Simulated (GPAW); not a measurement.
**As K ELNES/XANES of AlAs (F-43m) from DFT**

How does the As K edge of AlAs (F-43m) move when the bonds are compressed or stretched?

Main program and level: GPAW 26.7.0; X-ray absorption from dipole matrix elements to empty bands, plane-wave PAW PBE.

## 1. Set-up

The structure is cubic, space group F-43m (No. 216). Conventional cell: a = 5.661 Å, b = 5.661 Å, c = 5.661 Å, α = 90.00°, β = 90.00°, γ = 90.00°. Nearest to As lie 4 Al at 2.45 Å. Nearest to Al lie 4 As at 2.45 Å. Farther neighbours are not listed.

Coordinates:

```xyz
2
Lattice="0.0000 2.8304 2.8304 2.8304 0.0000 2.8304 2.8304 2.8304 0.0000" Properties=species:S:1:pos:R:3 pbc="T T T"
As    4.2456    4.2456    4.2456
Al    0.0000    0.0000    0.0000
```

## 2. The field without a hole

A plain self-consistent run shows whether there is a gap, which decides the set-up of the core-hole run.

Input file scf.py:

```python
import numpy as np
from ase import Atoms
from ase.parallel import parprint, paropen
from gpaw import GPAW, PW, FermiDirac, Mixer, MixerDif, setup_paths
from gpaw.test import gen
setup_paths.insert(0, '.')
gen('As', name='nch1s', xcname='PBE', corehole=(1, 0, 0), write_xml=True)
from gpaw.mpi import world
world.barrier()

atoms = Atoms('AsAl',
    cell=[[0, 2.8304, 2.8304],
     [2.8304, 0, 2.8304],
     [2.8304, 2.8304, 0]],
    scaled_positions=[[0.75, 0.75, 0.75],
     [0, 0, 0]],
    pbc=True)
atoms.calc = calc = GPAW(legacy_gpaw=True, mode=PW(430, force_complex_dtype=True), xc='PBE', setups={0: 'nch1s'},
    kpts={'size': (8, 8, 8), 'gamma': True}, occupations=FermiDirac(0.05),
    charge=0, mixer=Mixer(0.1, 5, 50), maxiter=150,
    convergence={'density': 0.0001, 'eigenstates': 1e-6}, txt='scf.txt')
energy = atoms.get_potential_energy() + calc.get_reference_energy()
ef = calc.get_fermi_level()
out = dict(energy=energy, fermi=ef, forces=atoms.get_forces().tolist())
parprint(f'all-electron energy {energy:.4f} eV, Fermi level {ef:.4f} eV')
ev = np.array([[calc.get_eigenvalues(k, s) for k in range(len(calc.get_ibz_k_points()))] for s in range(calc.get_number_of_spins())])
out['homo'], out['lumo'], out['counts'] = ev[ev < ef].max(), ev[ev > ef].min(), sorted(set((ev < ef).sum((0, 2)).tolist()))
out['filled'] = (ev[:, 0] < ef).sum(1).tolist()
import json
with paropen('out.json', 'w') as f:
    json.dump(out, f)
```

Command:

```sh
OMP_NUM_THREADS=1 mpirun -n 4 gpaw python scf.py
```

Numbers of over 12 decimals in the logs are rounded to 6 here.

Log:

```text
Input parameters:
  convergence: {density: 0.0001,
                eigenstates: 1e-06}
  kpts: {gamma: True,
         size: (8, 8, 8)}
  maxiter: 150
  mixer: {backend: pulay,
          beta: 0.1,
          method: separate,
          nmaxold: 5,
          weight: 50}
  mode: {ecut: 430.0,
         force_complex_dtype: True,
         name: pw}
  occupations: {fixmagmom: False,
                name: fermi-dirac,
                width: 0.05}
  setups: {0: nch1s}
  xc: PBE

Initialize ...

[... PAW data sets ...]

Reference energy: -68106.397675  # eV

Spin-paired calculation

[... convergence settings ...]
Symmetries present (total): 24
  [... symmetry matrices ...]

512 k-points: 8 x 8 x 8 Monkhorst-Pack grid + [1/16,1/16,1/16]
29 k-points in the irreducible part of the Brillouin zone
       k-points in crystal coordinates                weights
   0:     0.00000000    0.00000000    0.00000000          1/512
   1:     0.12500000    0.12500000    0.00000000          6/512
   2:     0.12500000    0.12500000    0.12500000          8/512
   3:     0.25000000    0.12500000    0.12500000         12/512
   4:     0.25000000    0.25000000    0.00000000          6/512
   5:     0.25000000    0.25000000    0.12500000         24/512
   6:     0.25000000    0.25000000    0.25000000          8/512
   7:     0.37500000    0.25000000   -0.37500000         24/512
   8:     0.37500000    0.25000000    0.12500000         24/512
   9:     0.37500000    0.25000000    0.25000000         24/512
          ...
  28:     0.50000000    0.50000000    0.50000000          4/512

Wave functions: Plane wave expansion
  Cutoff energy: 430.000 eV
  Number of coefficients (min, max): 902, 941
  Pulay-stress correction: 0.000000 eV/Ang^3 (de/decut=0.000000)
  Using FFTW library
  Wavefunction extrapolation:
    Improved wavefunction reuse through dual PAW basis

Occupation numbers: Fermi-Dirac:
  width: 0.0500  # eV

Eigensolver
   Davidson(niter=2)

Densities:
  Coarse grid: 20*20*20 grid
  Fine grid: 40*40*40 grid
  Total Charge: 0.000000

Density mixing:
  Method: separate
  Backend: pulay
  Linear mixing parameter: 0.1
  old densities: 5
  Width of damping distribution: 1.1
  Damping of long wavelength oscillations: 50

[... Hamiltonian set-up ...]
Number of atoms: 2
Number of atomic orbitals: 8
Number of bands in calculation: 8
Number of valence electrons: 8
Bands to converge: occupied

... initialized

Initializing position-dependent things.

Density initialized from atomic densities
Creating initial wave functions:
  8 bands from LCAO basis set

                    As

       Al

Atomic positions and initial magnetic moments

Positions:
   0 As     4.245600    4.245600    4.245600    ( 0.0000,  0.0000,  0.0000)
   1 Al     0.000000    0.000000    0.000000    ( 0.0000,  0.0000,  0.0000)

Unit cell:
           periodic     x           y           z      points  spacing
  1. axis:    yes    0.000000    2.830400    2.830400    20     0.1634
  2. axis:    yes    2.830400    0.000000    2.830400    20     0.1634
  3. axis:    yes    2.830400    2.830400    0.000000    20     0.1634

  Lengths:   4.002790   4.002790   4.002790
  Angles:   60.000000  60.000000  60.000000

Effective grid spacing dv^(1/3) = 0.1783

iter:   1    -9.472197
iter:   2    -9.427285   -2.23  -0.81
iter:   3    -9.348831   -1.90  -0.87
iter:   4    -9.348051   -3.30  -1.29
iter:   5    -9.350968c  -3.11  -1.44
iter:   6    -9.349970c  -4.02  -1.96
iter:   7    -9.349735c  -4.85  -2.33
iter:   8    -9.349691c  -5.47  -2.80
iter:   9    -9.349694c  -6.56c -3.38
iter:  10    -9.349694c  -7.23c -3.54
iter:  11    -9.349694c  -7.76c -3.96
iter:  12    -9.349694c  -8.44c -4.60c

Converged after 12 iterations.

Dipole moment: (3.268169, 3.268169, 3.268169) |e|*Ang

Energy contributions relative to reference atoms: (reference = -68106.397675)

Kinetic:        +19.508979
Potential:      -17.290901
External:        +0.000000
XC:             -11.552874
Entropy (-ST):   -0.000000
Local:           -0.014898
SIC:             +0.000000
--------------------------
Free energy:     -9.349694
Extrapolated:    -9.349694

Showing only first 2 kpts
 Kpt  Band  Eigenvalues  Occupancy
  0     2      4.30922    2.00000
  0     3      4.30922    2.00000
  0     4      6.37323    0.00000
  0     5      8.60247    0.00000

  1     2      3.80970    2.00000
  1     3      3.80970    2.00000
  1     4      7.78388    0.00000
  1     5      7.96091    0.00000

Fermi level: 5.03318

Gap: 1.432 eV
Transition (v -> c):
  (s=0, k=0, n=3, [0.00, 0.00, 0.00]) -> (s=0, k=24, n=4, [0.50, 0.50, 0.00])
Direct/indirect transitions are different
Direct gap: 2.064 eV
Transition at: (s=0, k=0, n=3, [0.00, 0.00, 0.00])

Forces in eV/Ang:
  0 As   -0.00000    0.00000   -0.00000
  1 Al   -0.00000    0.00000    0.00000
Scalar-relativistic atomic PBE calculation for As (Arsenic, Z=33)
Core hole in 1s state (1s occupation: 2.0)
600 radial gridpoints.
|------------------------------------------------|
|------------------------------------------------|
[... the atom generator's iteration count ...]

Energy contributions:
-------------------------
Kinetic:    +2302.762658
XC:           -83.595879
Potential:  -4479.359419
-------------------------
Total:      -2260.192640

state      eigenvalue         ekin         rmax
-----------------------------------------------
1s^2.0 :  -430.411635   551.249601        0.030
2s^2.0 :   -54.613586   106.674080        0.170
2p^6.0 :   -47.910665   103.785672        0.136
3s^2.0 :    -6.990179    24.693859        0.522
3p^6.0 :    -4.913004    22.195959        0.521
3d^10.0:    -1.493755    17.032069        0.477
4s^2.0 :    -0.532368     3.019714        1.617
4p^3.0 :    -0.190938     1.759224        1.985
-----------------------------------------------
(units: Bohr and Hartree)

Generating PAW setup
Kinetic energy of the core from tauc = 2318.288972329017
Cutoffs:
rc(s)=2.000
rc(p)=2.000
rc(d)=2.000
rc(vbar)=1.800
rc(comp)=2.000
rc(nct)=2.000

Kinetic energy of the core states: 2291.445558
Charge: 0.0
Core electrons: 28.0
Valence electrons: 5.0
Pseudo-core charge: 1.207321
Shape function alpha=2.500
Pseudo-electron charge 6.663542
state    eigenvalue         norm
--------------------------------
4s(2) :    -0.532368     1.194216
*s    :     0.467632
4p(3) :    -0.190938     1.022597
*p    :     0.809062
*d    :     0.000000
--------------------------------

Diagonalizing with gridspacing h=0.050

state   all-electron     PAW
-------------------------------
4s:      -0.532368    -0.532674
4p:      -0.190938    -0.191179
*d:                    0.035724
*f:                    0.070513
-------------------------------
all-electron energy -68115.7474 eV, Fermi level 5.0332 eV
```

It took 4.8 s on 4 MPI ranks of Intel Xeon Platinum 8375C at 2.90GHz (Ice Lake), shared host; peak memory 0.16 GiB; 18 s of CPU time.

The mesh shows a gap of 1.43 eV, so the hole is first treated in a charged cell, without the excited electron.

## 3. Reference energy of the supercell

The photon energy needs a difference of total energies, so the cell and mesh of the coming hole run are first run without a hole.

scf.py, as its differences from that of step 2:

```diff
@@ -10,11 +10,17 @@
 
-atoms = Atoms('AsAl',
-    cell=[[0, 2.8304, 2.8304],
-     [2.8304, 0, 2.8304],
-     [2.8304, 2.8304, 0]],
+atoms = Atoms('As4Al4',
+    cell=[[0, 0, 5.6608],
+     [5.6608, 0, 0],
+     [0, 5.6608, 0]],
     scaled_positions=[[0.75, 0.75, 0.75],
-     [0, 0, 0]],
+     [0.75, 0.25, 0.25],
+     [0.25, 0.25, 0.75],
+     [0.25, 0.75, 0.25],
+     [0, 0, 0],
+     [0, 0.5, 0.5],
+     [0.5, 0.5, 0],
+     [0.5, 0, 0.5]],
     pbc=True)
 atoms.calc = calc = GPAW(legacy_gpaw=True, mode=PW(430, force_complex_dtype=True), xc='PBE', setups={0: 'nch1s'},
-    kpts={'size': (8, 8, 8), 'gamma': True}, occupations=FermiDirac(0.05),
+    kpts={'size': (3, 3, 3), 'gamma': True}, occupations=FermiDirac(0.02),
     charge=0, mixer=Mixer(0.1, 5, 50), maxiter=150,
```

Log:

```text
Input parameters:
  convergence: {density: 0.0001,
                eigenstates: 1e-06}
  kpts: {gamma: True,
         size: (3, 3, 3)}
  maxiter: 150
  mixer: {backend: pulay,
          beta: 0.1,
          method: separate,
          nmaxold: 5,
          weight: 50}
  mode: {ecut: 430.0,
         force_complex_dtype: True,
         name: pw}
  occupations: {fixmagmom: False,
                name: fermi-dirac,
[...]
4s(2) :    -0.532368     1.194216
*s    :     0.467632
4p(3) :    -0.190938     1.022597
*p    :     0.809062
*d    :     0.000000
--------------------------------

Diagonalizing with gridspacing h=0.050

state   all-electron     PAW
-------------------------------
4s:      -0.532368    -0.532674
4p:      -0.190938    -0.191179
*d:                    0.035724
*f:                    0.070513
-------------------------------
all-electron energy -272462.9397 eV, Fermi level 4.7691 eV
[key lines of the parts left out:]
Converged after 13 iterations.
Dipole moment: (0.000006, 0.000006, 0.000006) |e|*Ang
Free energy:    -37.351479
Fermi level: 4.76909
```

Elapsed: 6.5 s, on 4 MPI ranks; peak memory 0.19 GiB.

Reference energy: -272462.940 eV with the cores included.

(Part 1 of 3 ends here.)

[Banner, clock and machine lines of the logs are left out without a mark of their own.]

[Logs are printed without paths, hosts, clocks, repeated set-up lines and the standing remarks that a program may print on its own settings, such as how far it seeks lower states.]

[Hosts, paths, dates, database ids (printed as entryN), source tags and the programs' standing remarks are cut or masked in the printed files.]

[Lists of maxima count a maximum above −3 eV only where it reaches 4 % of the highest in the window and stands out from its surroundings by 2 % of it (1.5 % where it reaches 55 %); shoulders and weaker maxima are passed over, and of the rest the first, up to two pre-edge ones and the few strongest are named.]
